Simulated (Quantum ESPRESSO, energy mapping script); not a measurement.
**MnO (Manganosite): exchange couplings from total energies**

Wanted: the magnetic order of MnO (Manganosite), its couplings and an estimate of its ordering temperature, by PBE+U (2 eV), QE, GBRV.

Method: PBE with U = 2 eV on Mn d, ortho-atomic projectors; plane waves, U on orthogonalised atomic orbitals unless named otherwise, collinear spin, no spin–orbit coupling, in Quantum ESPRESSO 7.5.

**Measured values to reproduce.**

“Magnetic structure determination from the magnetic pair distribution function (mPDF): ground state of MnO” (2014, arxiv:1410.6377) quotes from earlier work for MnO, rock salt (powder): ordering temperature (Neel temperature) 118 K [literature value from earlier neutron diffraction studies, not measured on this sample].

This is a report of a sequence of runs, with most program output left out.

### 1. Starting point

The structure is cubic, space group Fm-3m (No. 225). The conventional cell has a = 4.446 Å, b = 4.446 Å, c = 4.446 Å, α = 90.00°, β = 90.00°, γ = 90.00°. Nearest to Mn lie 6 O at 2.22 Å. Nearest to O lie 6 Mn at 2.22 Å. Farther neighbours and most contacts between anions are not listed.

Coordinates:

```cif
data_structure
_symmetry_space_group_name_H-M 'Fm-3m'
_symmetry_Int_Tables_number 225
_cell_length_a 4.4460
_cell_length_b 4.4460
_cell_length_c 4.4460
_cell_angle_alpha 90.000
_cell_angle_beta 90.000
_cell_angle_gamma 90.000
_cell_volume 87.88
loop_
_atom_site_label
_atom_site_type_symbol
_atom_site_symmetry_multiplicity
_atom_site_Wyckoff_symbol
_atom_site_fract_x
_atom_site_fract_y
_atom_site_fract_z
_atom_site_occupancy
Mn1 Mn 4 a 0.00000 0.00000 0.00000 1
O1 O 4 b 0.50000 0.00000 0.00000 1
```

The U corrects the self-interaction that lets semilocal functionals spread d and f electrons too far. Its value here is typed, not computed. These runs use Quantum ESPRESSO.

### 2. Parallel start in cell A (4 atoms)

The parallel order is the zero of energy for this cell and mesh.

The potential files are GBRV's for PBE; pw.x takes the functional from them.

pw.in reads:

```
&control
  calculation = 'scf'
  prefix = 'pw'
  outdir = './tmp/'
  pseudo_dir = './pseudo/'
  verbosity = 'low'
/
&system
  ibrav = 0
  nat = 4
  ntyp = 2
  ecutwfc = 45
  ecutrho = 360
  nbnd = 38
  occupations = 'smearing'
  smearing = 'fd'
  degauss = 0.00367493
  nspin = 2
  starting_magnetization(1) = 0.3000
/
&electrons
  conv_thr = 1.0e-08
  electron_maxstep = 120
  mixing_beta = 0.3
  mixing_mode = 'plain'
/
ATOMIC_SPECIES
  Mn 54.9380 Mn.upf
  O 15.9990 O.upf
CELL_PARAMETERS angstrom
  0.00000000 -2.22300000 -2.22300000
  0.00000000 2.22300000 -2.22300000
  4.44600000 0.00000000 0.00000000
ATOMIC_POSITIONS crystal
  Mn 0.50000000 0.50000000 0.50000000
  Mn 0.00000000 0.00000000 0.00000000
  O 0.50000000 0.50000000 0.00000000
  O 0.00000000 0.00000000 0.50000000
K_POINTS automatic
  9 9 7 0 0 0
HUBBARD {ortho-atomic}
U Mn-3d 2
```

The run is started by

```console
$ OMP_NUM_THREADS=1 mpirun -n 8 pw.x -nk 8 -in pw.in > pw.out
```

The job ended after 12 s (8 MPI ranks of Arm Neoverse V2, shared host; peak memory 0.77 GiB).

Spin moment in the sphere by atom:

| atom | spin moment in the sphere (μB) |
| --- | --- |
| Mn1 | 4.25 |
| Mn2 | 4.25 |
| O3 | 0.23 |
| O4 | 0.23 |

The run ends ferromagnetic.

### 3. Compensated +− start in cell A (4 atoms)

This order reverses 8 of the 12 neighbours at 3.14 Å, 0 of the 6 neighbours at 4.45 Å and 16 of the 24 neighbours at 5.45 Å, counted for an average magnetic atom.

pw.in, as its differences from that of step 2:

```diff
@@ -10,6 +10,6 @@
   nat = 4
-  ntyp = 2
+  ntyp = 3
   ecutwfc = 45
   ecutrho = 360
-  nbnd = 38
+  nbnd = 33
   occupations = 'smearing'
@@ -19,2 +19,3 @@
   starting_magnetization(1) = 0.3000
+  starting_magnetization(2) = -0.3000
 /
@@ -27,3 +28,4 @@
 ATOMIC_SPECIES
-  Mn 54.9380 Mn.upf
+  Mn1 54.9380 Mn.upf
+  Mn2 54.9380 Mn.upf
   O 15.9990 O.upf
@@ -34,4 +36,4 @@
 ATOMIC_POSITIONS crystal
-  Mn 0.50000000 0.50000000 0.50000000
-  Mn 0.00000000 0.00000000 0.00000000
+  Mn1 0.50000000 0.50000000 0.50000000
+  Mn2 0.00000000 0.00000000 0.00000000
   O 0.50000000 0.50000000 0.00000000
@@ -41,2 +43,3 @@
 HUBBARD {ortho-atomic}
-U Mn-3d 2
+U Mn1-3d 2
+U Mn2-3d 2
```

The job ended after 11 s (8 MPI ranks; peak memory 0.77 GiB; 85 s of CPU time).

Spin moment in the sphere by atom:

| atom | spin moment in the sphere (μB) |
| --- | --- |
| Mn1 | 4.22 |
| Mn2 | -4.22 |
| O3 | -0.08 |
| O4 | 0.08 |

The run ends antiferromagnetic, 75.94 meV a magnetic atom below the parallel order of its cell.

### 4. Parallel start in cell B (4 atoms)

A new cell needs its own zero of energy.

This run holds the same structure in another cell (c 4.446 → 5.445 Å, α 90.0 → 73.2°, β 90.0 → 73.2°, γ 90.0 → 60.0°).

pw.in reads:

```
&control
  calculation = 'scf'
  prefix = 'pw'
  outdir = './tmp/'
  pseudo_dir = './pseudo/'
  verbosity = 'low'
/
&system
  ibrav = 0
  nat = 4
  ntyp = 2
  ecutwfc = 45
  ecutrho = 360
  nbnd = 38
  occupations = 'smearing'
  smearing = 'fd'
  degauss = 0.00367493
  nspin = 2
  starting_magnetization(1) = 0.3000
/
&electrons
  conv_thr = 1.0e-08
  electron_maxstep = 120
  mixing_beta = 0.3
  mixing_mode = 'plain'
/
ATOMIC_SPECIES
  Mn 54.9380 Mn.upf
  O 15.9990 O.upf
CELL_PARAMETERS angstrom
  0.00000000 -2.22300000 -2.22300000
  -2.22300000 0.00000000 -2.22300000
  2.22300000 2.22300000 -4.44600000
ATOMIC_POSITIONS crystal
  Mn 0.50000000 0.50000000 0.50000000
  Mn 0.00000000 0.00000000 0.00000000
  O 0.75000000 0.75000000 0.75000000
  O 0.25000000 0.25000000 0.25000000
K_POINTS automatic
  11 11 11 0 0 0
HUBBARD {ortho-atomic}
U Mn-3d 2
```

The job ended after 30 s (8 MPI ranks; peak memory 0.99 GiB; 4 min of CPU time).

The run ends ferromagnetic. For each magnetic atom its energy differs from the parallel run of the first cell by -0.02 meV, an error that one common reference would have brought in.

### 5. Run 4 (compensated +−; cell B, 4 atoms)

This order reverses 6 of the 12 neighbours at 3.14 Å, 6 of the 6 neighbours at 4.45 Å and 12 of the 24 neighbours at 5.45 Å, counted for an average magnetic atom.

pw.in, as its differences from that of step 4:

```diff
@@ -10,6 +10,6 @@
   nat = 4
-  ntyp = 2
+  ntyp = 3
   ecutwfc = 45
   ecutrho = 360
-  nbnd = 38
+  nbnd = 33
   occupations = 'smearing'
@@ -19,2 +19,3 @@
   starting_magnetization(1) = 0.3000
+  starting_magnetization(2) = -0.3000
 /
@@ -27,3 +28,4 @@
 ATOMIC_SPECIES
-  Mn 54.9380 Mn.upf
+  Mn1 54.9380 Mn.upf
+  Mn2 54.9380 Mn.upf
   O 15.9990 O.upf
@@ -34,4 +36,4 @@
 ATOMIC_POSITIONS crystal
-  Mn 0.50000000 0.50000000 0.50000000
-  Mn 0.00000000 0.00000000 0.00000000
+  Mn1 0.50000000 0.50000000 0.50000000
+  Mn2 0.00000000 0.00000000 0.00000000
   O 0.75000000 0.75000000 0.75000000
@@ -41,2 +43,3 @@
 HUBBARD {ortho-atomic}
-U Mn-3d 2
+U Mn1-3d 2
+U Mn2-3d 2
```

The job ended after 24 s (8 MPI ranks; peak memory 0.97 GiB).

The run ends antiferromagnetic, 114.95 meV a magnetic atom below the parallel order of its cell.

### 6. Parallel start in cell C (6 atoms)

pw.in reads:

```
&control
  calculation = 'scf'
  prefix = 'pw'
  outdir = './tmp/'
  pseudo_dir = './pseudo/'
  verbosity = 'low'
/
&system
  ibrav = 0
  nat = 6
  ntyp = 2
  ecutwfc = 45
  ecutrho = 360
  nbnd = 54
  occupations = 'smearing'
  smearing = 'fd'
  degauss = 0.00367493
  nspin = 2
  starting_magnetization(1) = 0.3000
/
&electrons
  conv_thr = 1.5e-08
  electron_maxstep = 120
  mixing_beta = 0.3
  mixing_mode = 'plain'
/
ATOMIC_SPECIES
  Mn 54.9380 Mn.upf
  O 15.9990 O.upf
CELL_PARAMETERS angstrom
  0.00000000 2.22300000 2.22300000
  -2.22300000 0.00000000 -2.22300000
  -4.44600000 -4.44600000 4.44600000
ATOMIC_POSITIONS crystal
  Mn 0.00000000 0.00000000 0.00000000
  Mn 0.33333333 0.66666667 0.66666667
  Mn 0.66666667 0.33333333 0.33333333
  O 0.66666667 0.33333333 0.83333333
  O 0.00000000 0.00000000 0.50000000
  O 0.33333333 0.66666667 0.16666667
K_POINTS automatic
  11 11 4 0 0 0
HUBBARD {ortho-atomic}
U Mn-3d 2
```

Elapsed: 30 s, on 8 MPI ranks; peak memory 1.1 GiB.

The run ends ferromagnetic. For each magnetic atom its energy differs from the parallel run of the first cell by 0.00 meV, an error that one common reference would have brought in.

### 7. Run 6 (uncompensated ++−; cell C, 6 atoms)

This order reverses 4 of the 12 neighbours at 3.14 Å, 4 of the 6 neighbours at 4.45 Å and 12 of the 24 neighbours at 5.45 Å, counted for an average magnetic atom.

pw.in, as its differences from that of step 6:

```diff
@@ -10,6 +10,6 @@
   nat = 6
-  ntyp = 2
+  ntyp = 3
   ecutwfc = 45
   ecutrho = 360
-  nbnd = 54
+  nbnd = 49
   occupations = 'smearing'
@@ -19,2 +19,3 @@
   starting_magnetization(1) = 0.3000
+  starting_magnetization(2) = -0.3000
 /
@@ -27,3 +28,4 @@
 ATOMIC_SPECIES
-  Mn 54.9380 Mn.upf
+  Mn1 54.9380 Mn.upf
+  Mn2 54.9380 Mn.upf
   O 15.9990 O.upf
@@ -34,5 +36,5 @@
 ATOMIC_POSITIONS crystal
-  Mn 0.00000000 0.00000000 0.00000000
-  Mn 0.33333333 0.66666667 0.66666667
-  Mn 0.66666667 0.33333333 0.33333333
+  Mn1 0.00000000 0.00000000 0.00000000
+  Mn1 0.33333333 0.66666667 0.66666667
+  Mn2 0.66666667 0.33333333 0.33333333
   O 0.66666667 0.33333333 0.83333333
@@ -43,2 +45,3 @@
 HUBBARD {ortho-atomic}
-U Mn-3d 2
+U Mn1-3d 2
+U Mn2-3d 2
```

Elapsed: 37 s, on 8 MPI ranks; peak memory 1.1 GiB; 5 min of CPU time.

The run ends ferrimagnetic, 80.35 meV a magnetic atom below the parallel order of its cell.

### 8. Run 7 (parallel; cell D, 6 atoms)

The parallel order again, as the reference for this cell.

This run holds the same structure in another cell (b 3.144 → 4.446 Å, c 7.701 → 5.445 Å, α 90.0 → 114.1°, β 90.0 → 106.8°, γ 120.0 → 90.0°).

pw.in reads:

```
&control
  calculation = 'scf'
  prefix = 'pw'
  outdir = './tmp/'
  pseudo_dir = './pseudo/'
  verbosity = 'low'
/
&system
  ibrav = 0
  nat = 6
  ntyp = 2
  ecutwfc = 45
  ecutrho = 360
  nbnd = 54
  occupations = 'smearing'
  smearing = 'fd'
  degauss = 0.00367493
  nspin = 2
  starting_magnetization(1) = 0.3000
/
&electrons
  conv_thr = 1.5e-08
  electron_maxstep = 120
  mixing_beta = 0.3
  mixing_mode = 'plain'
/
ATOMIC_SPECIES
  Mn 54.9380 Mn.upf
  O 15.9990 O.upf
CELL_PARAMETERS angstrom
  0.00000000 -2.22300000 -2.22300000
  -4.44600000 0.00000000 0.00000000
  2.22300000 4.44600000 -2.22300000
ATOMIC_POSITIONS crystal
  Mn 0.66666667 0.66666667 0.33333333
  Mn 0.33333333 0.33333333 0.66666667
  Mn 0.00000000 0.00000000 0.00000000
  O 0.66666667 0.16666667 0.33333333
  O 0.33333333 0.83333333 0.66666667
  O 0.00000000 0.50000000 0.00000000
K_POINTS automatic
  10 10 10 0 0 0
HUBBARD {ortho-atomic}
U Mn-3d 2
```

Wall time 91 s (8 MPI ranks); peak memory 1.6 GiB; 12 min of CPU time.

The run ends ferromagnetic. For each magnetic atom its energy differs from the parallel run of the first cell by 0.07 meV, an error that one common reference would have brought in.

### 9. Order 8: uncompensated ++−, cell D of 6 atoms

This order reverses 6.67 of the 12 neighbours at 3.14 Å, 2.67 of the 6 neighbours at 4.45 Å and 8 of the 24 neighbours at 5.45 Å, counted for an average magnetic atom.

pw.in, as its differences from that of step 8:

```diff
@@ -10,6 +10,6 @@
   nat = 6
-  ntyp = 2
+  ntyp = 3
   ecutwfc = 45
   ecutrho = 360
-  nbnd = 54
+  nbnd = 49
   occupations = 'smearing'
@@ -19,2 +19,3 @@
   starting_magnetization(1) = 0.3000
+  starting_magnetization(2) = -0.3000
 /
@@ -27,3 +28,4 @@
 ATOMIC_SPECIES
-  Mn 54.9380 Mn.upf
+  Mn1 54.9380 Mn.upf
+  Mn2 54.9380 Mn.upf
   O 15.9990 O.upf
@@ -34,5 +36,5 @@
 ATOMIC_POSITIONS crystal
-  Mn 0.66666667 0.66666667 0.33333333
-  Mn 0.33333333 0.33333333 0.66666667
-  Mn 0.00000000 0.00000000 0.00000000
+  Mn1 0.66666667 0.66666667 0.33333333
+  Mn1 0.33333333 0.33333333 0.66666667
+  Mn2 0.00000000 0.00000000 0.00000000
   O 0.66666667 0.16666667 0.33333333
@@ -43,2 +45,3 @@
 HUBBARD {ortho-atomic}
-U Mn-3d 2
+U Mn1-3d 2
+U Mn2-3d 2
```

Wall time 77 s (8 MPI ranks); peak memory 1.6 GiB; 10 min of CPU time.

The run ends ferrimagnetic, 92.99 meV a magnetic atom below the parallel order of its cell.

### 10. Parallel start in cell E (6 atoms)

This run holds the same structure in another cell (b 4.446 → 3.144 Å, c 5.445 → 7.030 Å, α 114.1 → 102.9°, β 106.8 → 102.9°).

pw.in reads:

```
&control
  calculation = 'scf'
  prefix = 'pw'
  outdir = './tmp/'
  pseudo_dir = './pseudo/'
  verbosity = 'low'
/
&system
  ibrav = 0
  nat = 6
  ntyp = 2
  ecutwfc = 45
  ecutrho = 360
  nbnd = 54
  occupations = 'smearing'
  smearing = 'fd'
  degauss = 0.00367493
  nspin = 2
  starting_magnetization(1) = 0.3000
/
&electrons
  conv_thr = 1.5e-08
  electron_maxstep = 120
  mixing_beta = 0.3
  mixing_mode = 'plain'
/
ATOMIC_SPECIES
  Mn 54.9380 Mn.upf
  O 15.9990 O.upf
CELL_PARAMETERS angstrom
  0.00000000 2.22300000 2.22300000
  0.00000000 2.22300000 -2.22300000
  -6.66900000 -2.22300000 0.00000000
ATOMIC_POSITIONS crystal
  Mn 0.00000000 0.00000000 0.00000000
  Mn 0.33333333 0.33333333 0.66666667
  Mn 0.66666667 0.66666667 0.33333333
  O 0.83333333 0.83333333 0.66666667
  O 0.16666667 0.16666667 0.33333333
  O 0.50000000 0.50000000 0.00000000
K_POINTS automatic
  10 10 10 0 0 0
HUBBARD {ortho-atomic}
U Mn-3d 2
```

It took 51 s on 8 MPI ranks; peak memory 1.3 GiB; 6.8 min of CPU time.

The run ends ferromagnetic. For each magnetic atom its energy differs from the parallel run of the first cell by -0.03 meV, an error that one common reference would have brought in.

### 11. Run 10 (uncompensated ++−; cell E, 6 atoms)

This order reverses 5.33 of the 12 neighbours at 3.14 Å, 1.33 of the 6 neighbours at 4.45 Å and 16 of the 24 neighbours at 5.45 Å, counted for an average magnetic atom.

pw.in, as its differences from that of step 10:

```diff
@@ -10,6 +10,6 @@
   nat = 6
-  ntyp = 2
+  ntyp = 3
   ecutwfc = 45
   ecutrho = 360
-  nbnd = 54
+  nbnd = 49
   occupations = 'smearing'
@@ -19,2 +19,3 @@
   starting_magnetization(1) = 0.3000
+  starting_magnetization(2) = -0.3000
 /
@@ -27,3 +28,4 @@
 ATOMIC_SPECIES
-  Mn 54.9380 Mn.upf
+  Mn1 54.9380 Mn.upf
+  Mn2 54.9380 Mn.upf
   O 15.9990 O.upf
@@ -34,5 +36,5 @@
 ATOMIC_POSITIONS crystal
-  Mn 0.00000000 0.00000000 0.00000000
-  Mn 0.33333333 0.33333333 0.66666667
-  Mn 0.66666667 0.66666667 0.33333333
+  Mn1 0.00000000 0.00000000 0.00000000
+  Mn1 0.33333333 0.33333333 0.66666667
+  Mn2 0.66666667 0.66666667 0.33333333
   O 0.83333333 0.83333333 0.66666667
@@ -43,2 +45,3 @@
 HUBBARD {ortho-atomic}
-U Mn-3d 2
+U Mn1-3d 2
+U Mn2-3d 2
```

Wall time 54 s (8 MPI ranks); peak memory 1.2 GiB.

The run ends ferrimagnetic, 66.38 meV a magnetic atom below the parallel order of its cell.

### 12. Mapping onto a Heisenberg model

Each energy difference is a sum of couplings weighted by the pairs that the order reverses. A few near shells are fitted to the differences by least squares. Energies are those extrapolated to zero occupation width, not the free energies F.

The orders that converged (zero: parallel moments in the same cell):

| order | atoms | energy (meV a magnetic atom) | moments (μB) | moments kept as typed | opposed neighbours at 3.14, 4.45, 5.45 Å |
| --- | --- | --- | --- | --- | --- |
| parallel in cell A | 4 | 0.00 | 4.25 | yes | 0, 0, 0 |
| compensated +− in cell A | 4 | -75.94 | 4.22 | yes | 8, 0, 16 |
| parallel in cell B | 4 | 0.00 | 4.25 | yes | 0, 0, 0 |
| compensated +− in cell B | 4 | -114.95 | 4.18 | yes | 6, 6, 12 |
| parallel in cell C | 6 | 0.00 | 4.25 | yes | 0, 0, 0 |
| uncompensated ++− in cell C | 6 | -80.35 | 4.18 to 4.21 | yes | 4, 4, 12 |
| parallel in cell D | 6 | 0.00 | 4.25 | yes | 0, 0, 0 |
| uncompensated ++− in cell D | 6 | -92.99 | 4.18 to 4.22 | yes | 6.67, 2.67, 8 |
| parallel in cell E | 6 | 0.00 | 4.25 | yes | 0, 0, 0 |
| uncompensated ++− in cell E | 6 | -66.38 | 4.20 to 4.23 | yes | 5.33, 1.33, 16 |

Fitted to E = −Σ J e·e over ordered pairs of unit vectors (J > 0 favours parallel moments):

| pair | distance (Å) | neighbours | J (meV) |
| --- | --- | --- | --- |
| Mn–Mn | 3.14 | 12 | -4.69 |
| Mn–Mn | 4.45 | 6 | -4.89 |
| Mn–Mn | 5.45 | 24 | -0.0212 |
| Mn–Mn | 6.29 | 12 | -0.309 |

These orders cannot tell some unfitted shells from fitted ones: the value at 3.14 Å holds J(3.14) + 4 J(8.32); other unfitted shells add to the values wholly or in part.

Adding the shell at 7.03 Å gives -4.6, -4.8, -0.0072, -0.33 and -0.065 meV and a mean-field temperature of 194 K, an exact solve that tests nothing.

Limits of this fit: some orders are gapless and others have a gap.

In mean field these couplings order at 198 K, at q = (0.50, 0.50, 0.50) in fractions of the conventional cell's reciprocal vectors, and give a Curie–Weiss temperature of -694 K.

### 13. Finite temperature

Mean field ignores fluctuations and overstates the ordering temperature, so the model is also sampled. The heat capacity peaks where order sets in.

Classical unit spins with these couplings on 8×8×4 copies of a cell that holds the lowest order (512 spins), heat-bath sweeps, cooled from random directions, 831 sweeps to settle and 2493 measured at each temperature, averaged over 8 runs.

| T (K) | order along the lowest pattern | net moment | heat capacity (k_B a spin) |
| --- | --- | --- | --- |
| 23.8 | 0.34 | 0.01 | 1.05 |
| 40.6 | 0.33 | 0.01 | 1.07 |
| 66.0 | 0.40 | 0.01 | 1.27 |
| 82.8 | 0.33 | 0.01 | 1.57 |
| 99.7 | 0.26 | 0.01 | 1.92 |
| 125 | 0.14 | 0.02 | 0.97 |
| 142 | 0.11 | 0.02 | 0.62 |
| 159 | 0.09 | 0.02 | 0.46 |
| 176 | 0.08 | 0.02 | 0.39 |
| 201 | 0.07 | 0.02 | 0.30 |
| 218 | 0.07 | 0.02 | 0.28 |

The smoothed heat capacity peaks at 101 K. The order column follows one pattern alone; equivalent domains or another pattern share the rest.

### 14. Beside the first set of runs

The first set of orders, under PBE+U (4 eV), QE, GBRV, took 56 min of CPU time summed over its finished orders (seed run apart), these 56 min.

| quantity | this set | first set |
| --- | --- | --- |
| J at 3.14 Å, meV | -4.69 | -3.61 |
| J at 4.45 Å, meV | -4.89 | -2.79 |
| J at 5.45 Å, meV | -0.0212 | -0.0176 |
| J at 6.29 Å, meV | -0.309 | -0.178 |
| ordering temperature, mean field, K | 198 | 113 |
| heat-capacity peak, Monte Carlo, K | 101 | 43.5 |

The coupling that led in the first set goes from -3.61 to -4.69 meV.

### 15. Outcome

| Item | Value |
| --- | --- |
| lowest order tried | compensated +− in cell B |
| largest fitted value (a combination of shells), Mn–Mn at 4.45 Å | -4.89 meV |
| ordering temperature, mean field | 198 K |
| heat-capacity peak, Monte Carlo | 101 K |

What this shows: Of the orders tried, MnO (Manganosite) prefers the order “compensated +− in cell B” under PBE+U (2 eV), QE, GBRV, with 6 of 12 neighbours at 3.14 Å, 6 of 6 neighbours at 4.45 Å and 12 of 24 neighbours at 5.45 Å opposed, and the heat capacity of the fitted model peaks near 101 K (Monte Carlo, classical spins). The coupling at 4.45 Å is 1.8 times that of the first set, at 0.99 times the CPU time. The largest fitted coupling is the Mn–Mn pair at 4.45 Å, antiferromagnetic at -4.9 meV, across a ligand at about 180°. The orders also reverse pairs at 7.03 Å, which are not fitted, so the fitted values hold their part too. With 5 differences for 4 couplings the fit misses by 0.80 meV at most, a small part of the spread. In the fitted orders moments change by up to 1.6 % against the parallel run of the same cell, so their size stays put. The fit is in doubt: some orders are gapless and others have a gap. The couplings are then rough, the small ones most of all. Monte Carlo puts the peak at 0.51 of the mean-field temperature, since mean field leaves out fluctuations. In tests on simple cubic and body-centred models such peaks lay 5 to 6 % under the bulk value. On cooling, the order along the one computed pattern stays at or under 0.40: the model settles in an equivalent domain, a degenerate mixture or another order. The Curie–Weiss temperature is 6.9 times the peak temperature in size, a mark of frustration. The parallel order holds 5 μB a magnetic atom, spin 2.5; the common factor (S+1)/S would raise the classical 101 K to 141 K, a correction that often overshoots. The classical value and the one scaled by (S+1)/S differ by a factor of 1.4, so closeness of either to the measured temperature is partly a matter of convention.

Computed beside measured:

| quantity | measured | PBE+U (2 eV), QE, GBRV, Monte Carlo | PBE+U (2 eV), QE, GBRV, Monte Carlo × (S+1)/S |
| --- | --- | --- | --- |
| ordering temperature (spin model) (K) | 118 | 101 (-14.7 %) | 141 (+19.5 %) |

Measured values from arxiv:1410.6377 (2014).

How well it matches: For the ordering temperature, of the levels listed nearest comes PBE+U (2 eV), QE, GBRV, Monte Carlo (-14.7 %, fair agreement) and farthest PBE+U (2 eV), QE, GBRV, Monte Carlo × (S+1)/S (+19.5 %, fair agreement). A U picked for its result is no test. No cell relaxation is part of this session.

[Logs and program files are shortened in this print: banners, set-up blocks, solver, clock and traceback lines can be left out without a mark of their own.]

[Logs are printed without paths, hosts, clocks, repeated set-up lines and the standing remarks that a program may print on its own settings, such as how far it seeks lower states.]

[Hosts, paths, dates, database ids (printed as entryN), source tags and the programs' standing remarks are cut or masked in the printed files.]

[Where a cell is said to come from a database of computed structures, the database is the Materials Project.]
